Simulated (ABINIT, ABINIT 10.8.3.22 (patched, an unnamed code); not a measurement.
**Converging GW for AlN (P6_3mc) in ABINIT**

Wanted: a converged G0W0 gap of AlN (P6_3mc), or an estimate of the limit.

Method: LDA and many-body steps on it, plane waves, in ABINIT 10.8.3.22 (patched build).

The database entry behind the starting cell differs from later determinations by our own check (inner coordinate u about 0.002 short), so it need not match the best structure at ambient conditions.

### 1. The starting structure

The structure is hexagonal, space group P6_3mc (No. 186). The conventional cell has a = 3.113 Å, b = 3.113 Å, c = 4.981 Å, α = 90.00°, β = 90.00°, γ = 120.00°. Nearest to Al lie 4 N at 1.89 Å. Nearest to N lie 4 Al at 1.89 Å. Farther neighbours and most contacts between anions are not listed.

As a file:

```cif
data_structure
_symmetry_space_group_name_H-M 'P 1'
_symmetry_Int_Tables_number 1
_cell_length_a 3.1130
_cell_length_b 3.1130
_cell_length_c 4.9810
_cell_angle_alpha 90.000
_cell_angle_beta 90.000
_cell_angle_gamma 120.000
_cell_volume 41.80
loop_
_atom_site_label
_atom_site_type_symbol
_atom_site_fract_x
_atom_site_fract_y
_atom_site_fract_z
_atom_site_occupancy
Al1 Al 0.33333 0.66667 0.00000 1
Al2 Al 0.66667 0.33333 0.50000 1
N3 N 0.33333 0.66667 0.38000 1
N4 N 0.66667 0.33333 0.88000 1
```

The cell and positions come from the Crystallography Open Database and are kept as given unless a step says otherwise.

### 2. Empty states on the mesh, 3×3×2 mesh, 144 bands

This step: ABINIT 10.8.3.22 (patched build); DFT, LDA, plane waves, norm-conserving pseudopotentials.

The sums over transitions need many empty states on a uniform mesh; this step solves for them.

run.abi reads:

```
acell 3*1.0 Angstrom
rprim 
  3.113000000011 -0.000000000003 0.000000000000
  -1.556500000003 2.695937081992 0.000000000000
  0.000000000000 0.000000000000 4.981000000000
ntypat 2
znucl 13 7
natom 4
typat 1 1 2 2
xred 
  0.333333333333 0.666666666667 0.000000000000
  0.666666666667 0.333333333333 0.500000000000
  0.333333333333 0.666666666667 0.380000000000
  0.666666666667 0.333333333333 0.880000000000
pp_dirpath "pseudos"
pseudos "Al.upf, N.upf"
ecut 36
ngkpt 3 3 2
nshiftk 1
shiftk 0 0 0
kptopt 1
chksymbreak 0
iscf -2
irdden 1
istwfk *1
nband 144
nbdbuf 12
tolwfr 1e-09
nstep 60
prtvol 0
indata_prefix "in"
outdata_prefix "out"
tmpdata_prefix "tmp"
```

Started as:

```sh
abinit run.abi > log
```

Numbers of over 12 decimals in the logs are rounded to 6 here.

What it wrote:

```text
.Version 10.8.3.22 of ABINIT. v10.8.2 released Aug 2026.

 Symmetries : space group P6_3 m c (#186); Bravais hP (primitive hexag.)
[... echo of the input left out ...]
== DATASET  1 ==================================================================
-   mpi_nproc: 1, omp_nthreads: -1 (-1 if OMP is not activated)

--- !DatasetInfo
iteration_state: {dtset: 1, }
dimensions: {natom: 4, nkpt: 6, mband: 144, nsppol: 1, nspinor: 1, nspden: 1, mpw: 2934, }
cutoff_energies: {ecut:  36.0, pawecutdg:  -1.0, }
[...]
4.04115    4.05507    4.07066    4.07066    4.18779    4.18779    4.21880    4.24943
   4.31002    4.31803    4.31803    4.52845    4.52885    4.53282    4.61939    4.63761
 prteigrs : prtvol=0 or 1, do not print more k-points.

== END DATASET(S) ==============================================================
================================================================================

 -outvars: echo values of variables after computation  --------
            nband         144
             nkpt           6
          spgroup         186
 [... the other variables as echoed above ...]

 Calculation completed.
```

Elapsed: 62 s, on 1 MPI rank of Arm Neoverse V2, shared host; peak memory 0.1 GiB.

Numbers from this step:

```
gap                                                           : 4.255 eV
k of the valence top                                          : 0, 0, 0
k of the conduction bottom                                    : 0, 0, 0
least direct gap                                              : 4.255 eV
k points computed                                             : 6
lowest point of the top converged band, above the valence top : 105.1091 eV
```

On this mesh the gap is 4.255 eV.

The density comes from a self-consistent run that is not shown.

### 3. Screening, 3×3×2 mesh, 23 bands, screening to 76.2 eV

The RPA dielectric matrix is built and inverted for each q.

This step: RPA screening on LDA, plane waves, norm-conserving pseudopotentials.

run.abi: that of step 2 with these lines changed.

```diff
@@ -22,10 +22,11 @@
 chksymbreak 0
-iscf -2
-irdden 1
 istwfk *1
-nband 144
-nbdbuf 12
-tolwfr 1e-09
-nstep 60
-prtvol 0
+occopt 1
+irdwfk 1
+optdriver 3
+nband 23
+ecuteps 2.8
+inclvkb 2
+awtr 1
+symchi 1
 indata_prefix "in"
```

Started as:

```sh
abinit run.abi > log
```

What it wrote:

```text
.Version 10.8.3.22 of ABINIT. v10.8.2 released Aug 2026.

 Symmetries : space group P6_3 m c (#186); Bravais hP (primitive hexag.)
[... echo of the input left out ...]
== DATASET  1 ==================================================================
-   mpi_nproc: 1, omp_nthreads: -1 (-1 if OMP is not activated)

--- !DatasetInfo
iteration_state: {dtset: 1, }
dimensions: {natom: 4, nkpt: 6, mband: 23, nsppol: 1, nspinor: 1, nspden: 1, mpw: 2934, }
cutoff_energies: {ecut:  36.0, pawecutdg:  -1.0, }
electrons: {nelect:   1.60000000E+01, charge:   0.00000000E+00, occopt:   1.00000000E+00, tsmear:   1.00000000E-02, }

 SCREENING: Calculation of the susceptibility and dielectric matrices

 Based on a program developped by R.W. Godby, V. Olevano, G. Onida, and L. Reining.
 Incorporated in ABINIT by V. Olevano, G.-M. Rignanese, and M. Torrent.
.Using double precision arithmetic ; gwpc =  8

[... cell and pseudopotentials left out ...]
--------------------------------------------------------------------------------

 ==== K-mesh for the wavefunctions ====
 Number of points in the irreducible wedge :     6
[... list of points left out ...]
 Together with 12 symmetry operations and time-reversal symmetry
 yields    18 points in the full Brillouin Zone.

 ==== Q-mesh for the screening function ====
 Number of points in the irreducible wedge :     6
[... list of points left out ...]
 Together with 12 symmetry operations and time-reversal symmetry
 yields    18 points in the full Brillouin Zone.

 setmesh: FFT mesh size selected  =    18x   18x   36
          total number of points  =        11664

 vcoul_init : cutoff-mode = AUXILIARY_FUNCTION
 q-points for optical limit:   1
     1)      0.000010    0.000020    0.000030

- screening: taking advantage of time-reversal symmetry
- Maximum band index for partially occupied states nbvw = 8
- Remaining bands to be divided among processors   nbcw = 15
- Number of bands treated by each node ~15

 Number of electrons calculated from density =   16.0000; Expected =   16.0000
 average of density, n =  0.056718
 r_s =    1.6146
 omega_plasma =   22.9728 [eV]

 calculating chi0 at frequencies [eV] :
  1    0.000000E+00    0.000000E+00
  2    0.000000E+00    2.297283E+01

--------------------------------------------------------------------------------
  q-point number  1        q = ( 0.000000, 0.000000, 0.000000) [r.l.u.]
--------------------------------------------------------------------------------
[... chi0 elements left out ...]
 For q-point:  0.000010 0.000020 0.000030
  dielectric constant =   5.1292
  dielectric constant without local fields =   5.4524

  Average fulfillment of the sum rule on Im[epsilon] for q-point    1 :     33.70  [%]
[... wings left out ...]
  q-point number  2        q = ( 0.333333, 0.000000, 0.000000) [r.l.u.]
--------------------------------------------------------------------------------
[... chi0 elements left out ...]
  Average fulfillment of the sum rule on Im[epsilon] for q-point    2 :     45.31  [%]

 [... 4 further q-points ...]
```

Elapsed: 3.2 s, on 1 MPI rank; peak memory 0.11 GiB.

This step gave:

- ε∞ with local fields, on this mesh, along the program's q direction: 5.129
- the same without local fields: 5.452
- plasma frequency: 22.97 eV
- plane waves in the screening matrix: 67

Local fields lower ε∞ by 6 %. On a Γ-centred mesh this coarse the value itself is usually too large, while a short band sum pulls it down.

### 4. 23 bands, 76.2 eV

The self-energy is evaluated for the states that the input lists, and the levels follow from it, in one-shot runs by the linearised quasiparticle equation.

This step: G0W0 on LDA, plane waves, norm-conserving pseudopotentials.

run.abi: that of step 3 with these lines changed.

```diff
@@ -25,8 +25,15 @@
 irdwfk 1
-optdriver 3
+optdriver 4
 nband 23
+gwcalctyp 0
+ecutsigx 36
+symsigma 1
+nkptgw 1
+kptgw 
+  0.0000000000 0.0000000000 0.0000000000
+bdgw 
+  6 10
 ecuteps 2.8
-inclvkb 2
-awtr 1
-symchi 1
+irdscr 1
+ppmodel 1
 indata_prefix "in"
```

Started as:

```sh
abinit run.abi > log
```

What it wrote:

```text
.Version 10.8.3.22 of ABINIT. v10.8.2 released Aug 2026.

 Symmetries : space group P6_3 m c (#186); Bravais hP (primitive hexag.)
[... echo of the input left out ...]
== DATASET  1 ==================================================================
-   mpi_nproc: 1, omp_nthreads: -1 (-1 if OMP is not activated)

--- !DatasetInfo
iteration_state: {dtset: 1, }
dimensions: {natom: 4, nkpt: 6, mband: 23, nsppol: 1, nspinor: 1, nspden: 1, mpw: 2934, }
cutoff_energies: {ecut:  36.0, pawecutdg:  -1.0, }
electrons: {nelect:   1.60000000E+01, charge:   0.00000000E+00, occopt:   1.00000000E+00, tsmear:   1.00000000E-02, }

 SIGMA: Calculation of the GW corrections

 Based on a program developped by R.W. Godby, V. Olevano, G. Onida, and L. Reining.
 Incorporated in ABINIT by V. Olevano, G.-M. Rignanese, and M. Torrent.
.Using double precision arithmetic ; gwpc =  8

[... cell and pseudopotentials left out ...]
--------------------------------------------------------------------------------

 ==== K-mesh for the wavefunctions ====
 Number of points in the irreducible wedge :     6
[... list of points left out ...]
 Together with 12 symmetry operations and time-reversal symmetry
 yields    18 points in the full Brillouin Zone.

 ==== Q-mesh for screening function ====
 Number of points in the irreducible wedge :     6
[... list of points left out ...]
 Together with 12 symmetry operations and time-reversal symmetry
 yields    18 points in the full Brillouin Zone.

 vcoul_init : cutoff-mode = AUXILIARY_FUNCTION
 q-points for optical limit:   1
     1)      0.000010    0.000020    0.000030
 setmesh: FFT mesh size selected  =    27x   27x   54
          total number of points  =        39366

 Number of electrons calculated from density =   16.0000; Expected =   16.0000
 average of density, n =  0.056718
 r_s =    1.6146
 omega_plasma =   22.9728 [eV]

 === KS Band Gaps ===
  >>>> For spin  1
   Minimum direct gap =   4.2550 [eV], located at k-point      :   0.0000  0.0000  0.0000
   Fundamental gap    =   4.2550 [eV], Top of valence bands at :   0.0000  0.0000  0.0000
                                       Bottom of conduction at :   0.0000  0.0000  0.0000
 SIGMA fundamental parameters:
 PLASMON POLE MODEL  1
 number of plane-waves for SigmaX                 2863
 number of plane-waves for SigmaC and W             67
 number of plane-waves for wavefunctions          2863
 number of bands                                    23
 number of independent spin polarizations            1
 number of spinorial components                      1
 number of k-points in IBZ                           6
 number of q-points in IBZ                           6
 number of symmetry operations                      12
 number of k-points in BZ                           18
 number of q-points in BZ                           18
 number of frequencies for dSigma/dE                 9
 frequency step for dSigma/dE [eV]                0.25
 number of omega for Sigma on real axis              0
 max omega for Sigma on real axis  [eV]           0.00
 zcut for avoiding poles [eV]                     0.10

 EPSILON^-1 parameters (SCR file):
 dimension of the eps^-1 matrix on file             67
 dimension of the eps^-1 matrix used                67
 number of plane-waves for wavefunctions          2863
 number of bands                                    23
 number of q-points in IBZ                           6
 number of frequencies                               2
 number of real frequencies                          1
 number of imag frequencies                          1

 matrix elements of self-energy operator (all in [eV])

 Perturbative Calculation

--- !SelfEnergy_ee
iteration_state: {dtset: 1, }
kpoint     : [   0.000,    0.000,    0.000, ]
spin       : 1
KS_gap     :    4.255
QP_gap     :    5.575
Delta_QP_KS:    1.319
data: !SigmaeeData |
     Band     E0 <VxcDFT>   SigX SigC(E0)      Z dSigC/dE  Sig(E)    E-E0       E
        6   5.481 -16.826 -20.889   4.266   0.796  -0.256 -16.664   0.162   5.643
        7   5.481 -16.826 -20.889   4.266   0.796  -0.256 -16.664   0.162   5.643
        8   5.659 -16.916 -20.711   3.999   0.799  -0.252 -16.753   0.162   5.822
        9   9.914 -12.734  -7.790  -3.151   0.827  -0.210 -11.252   1.482  11.396
       10  12.222 -11.070  -5.601  -3.411   0.836  -0.197  -9.351   1.718  13.940

== END DATASET(S) ==============================================================
================================================================================

 -outvars: echo values of variables after computation  --------
           etotal      0.0000000000E+00
            nband          23
             nkpt           6
          spgroup         186
 [... the other variables as echoed above ...]

 Calculation completed.
```

The job ended after 1.9 s (1 MPI rank; peak memory 0.11 GiB).

This step gave:

- G0W0 gap on the points computed: 5.574 eV
- starting gap on the mesh: 4.255 eV
- k of the valence top: 0, 0, 0
- k of the conduction bottom: 0, 0, 0
- Z at the valence top: 0.799
- Z at the conduction bottom: 0.827
- least direct G0W0 gap on the computed points: 5.574 eV

The gap on the mesh goes from 4.26 eV to 5.57 eV, a correction of +1.32 eV.

### 5. Screening, 3×3×2 mesh, 58 bands, screening to 141.5 eV

This step: RPA screening on LDA, plane waves, norm-conserving pseudopotentials.

run.abi: that of step 4 with these lines changed.

```diff
@@ -25,15 +25,8 @@
 irdwfk 1
-optdriver 4
-nband 23
-gwcalctyp 0
-ecutsigx 36
-symsigma 1
-nkptgw 1
-kptgw 
-  0.0000000000 0.0000000000 0.0000000000
-bdgw 
-  6 10
-ecuteps 2.8
-irdscr 1
-ppmodel 1
+optdriver 3
+nband 58
+ecuteps 5.2
+inclvkb 2
+awtr 1
+symchi 1
 indata_prefix "in"
```

Started as:

```sh
abinit run.abi > log
```

What it wrote:

```text
.Version 10.8.3.22 of ABINIT. v10.8.2 released Aug 2026.

 Symmetries : space group P6_3 m c (#186); Bravais hP (primitive hexag.)
[... echo of the input left out ...]
== DATASET  1 ==================================================================
-   mpi_nproc: 1, omp_nthreads: -1 (-1 if OMP is not activated)

--- !DatasetInfo
iteration_state: {dtset: 1, }
dimensions: {natom: 4, nkpt: 6, mband: 58, nsppol: 1, nspinor: 1, nspden: 1, mpw: 2934, }
cutoff_energies: {ecut:  36.0, pawecutdg:  -1.0, }
electrons: {nelect:   1.60000000E+01, charge:   0.00000000E+00, occopt:   1.00000000E+00, tsmear:   1.00000000E-02, }

 SCREENING: Calculation of the susceptibility and dielectric matrices

 Based on a program developped by R.W. Godby, V. Olevano, G. Onida, and L. Reining.
 Incorporated in ABINIT by V. Olevano, G.-M. Rignanese, and M. Torrent.
.Using double precision arithmetic ; gwpc =  8

[... cell and pseudopotentials left out ...]
--------------------------------------------------------------------------------

 ==== K-mesh for the wavefunctions ====
 Number of points in the irreducible wedge :     6
[... list of points left out ...]
 Together with 12 symmetry operations and time-reversal symmetry
 yields    18 points in the full Brillouin Zone.

 ==== Q-mesh for the screening function ====
 Number of points in the irreducible wedge :     6
[... list of points left out ...]
 Together with 12 symmetry operations and time-reversal symmetry
 yields    18 points in the full Brillouin Zone.

 setmesh: FFT mesh size selected  =    20x   20x   36
          total number of points  =        14400

 vcoul_init : cutoff-mode = AUXILIARY_FUNCTION
 q-points for optical limit:   1
     1)      0.000010    0.000020    0.000030

- screening: taking advantage of time-reversal symmetry
- Maximum band index for partially occupied states nbvw = 8
- Remaining bands to be divided among processors   nbcw = 50
- Number of bands treated by each node ~50

 Number of electrons calculated from density =   16.0000; Expected =   16.0000
 average of density, n =  0.056718
 r_s =    1.6146
 omega_plasma =   22.9728 [eV]

 calculating chi0 at frequencies [eV] :
  1    0.000000E+00    0.000000E+00
  2    0.000000E+00    2.297283E+01

--------------------------------------------------------------------------------
  q-point number  1        q = ( 0.000000, 0.000000, 0.000000) [r.l.u.]
--------------------------------------------------------------------------------
[... chi0 elements left out ...]
 For q-point:  0.000010 0.000020 0.000030
  dielectric constant =   5.0476
  dielectric constant without local fields =   5.5210

  Average fulfillment of the sum rule on Im[epsilon] for q-point    1 :     64.61  [%]
[... wings left out ...]
  q-point number  2        q = ( 0.333333, 0.000000, 0.000000) [r.l.u.]
--------------------------------------------------------------------------------
[... chi0 elements left out ...]
  Average fulfillment of the sum rule on Im[epsilon] for q-point    2 :     72.34  [%]

 [... 4 further q-points ...]
```

Elapsed: 8.5 s, on 1 MPI rank; peak memory 0.15 GiB.

This step gave:

```yaml
eps_infinity_with_local_fields_on_this_mesh_along_the_program_s_q_direction: 5.048
the_same_without_local_fields: 5.521
plasma_frequency: 22.97 eV
plane_waves_in_the_screening_matrix: 147
```

(Part 1 of 2 ends here.)

[Paths, hosts, dates, memory and timing lines, banners, echoed tables and standing remarks are left out of the program output.]

[Logs are printed without paths, hosts, clocks, repeated set-up lines and the standing remarks that a program may print on its own settings, such as how far it seeks lower states.]

[Runs of the session that timed out or met a known fault of the program may be left out.]

[Hosts, paths, dates, database ids (printed as entryN), source tags and the programs' standing remarks are cut or masked in the printed files.]

[G0W0 gaps are taken among the corrected bands and points alone; a level outside them can change the order at an edge.]

[Where the unnamed code stands beside ABINIT at settings called matched, ABINIT's density can come from a denser mesh and the files from another edition; pairs whose starting gaps differed by over 0.03 eV were left out, so agreement reads better than it is.]
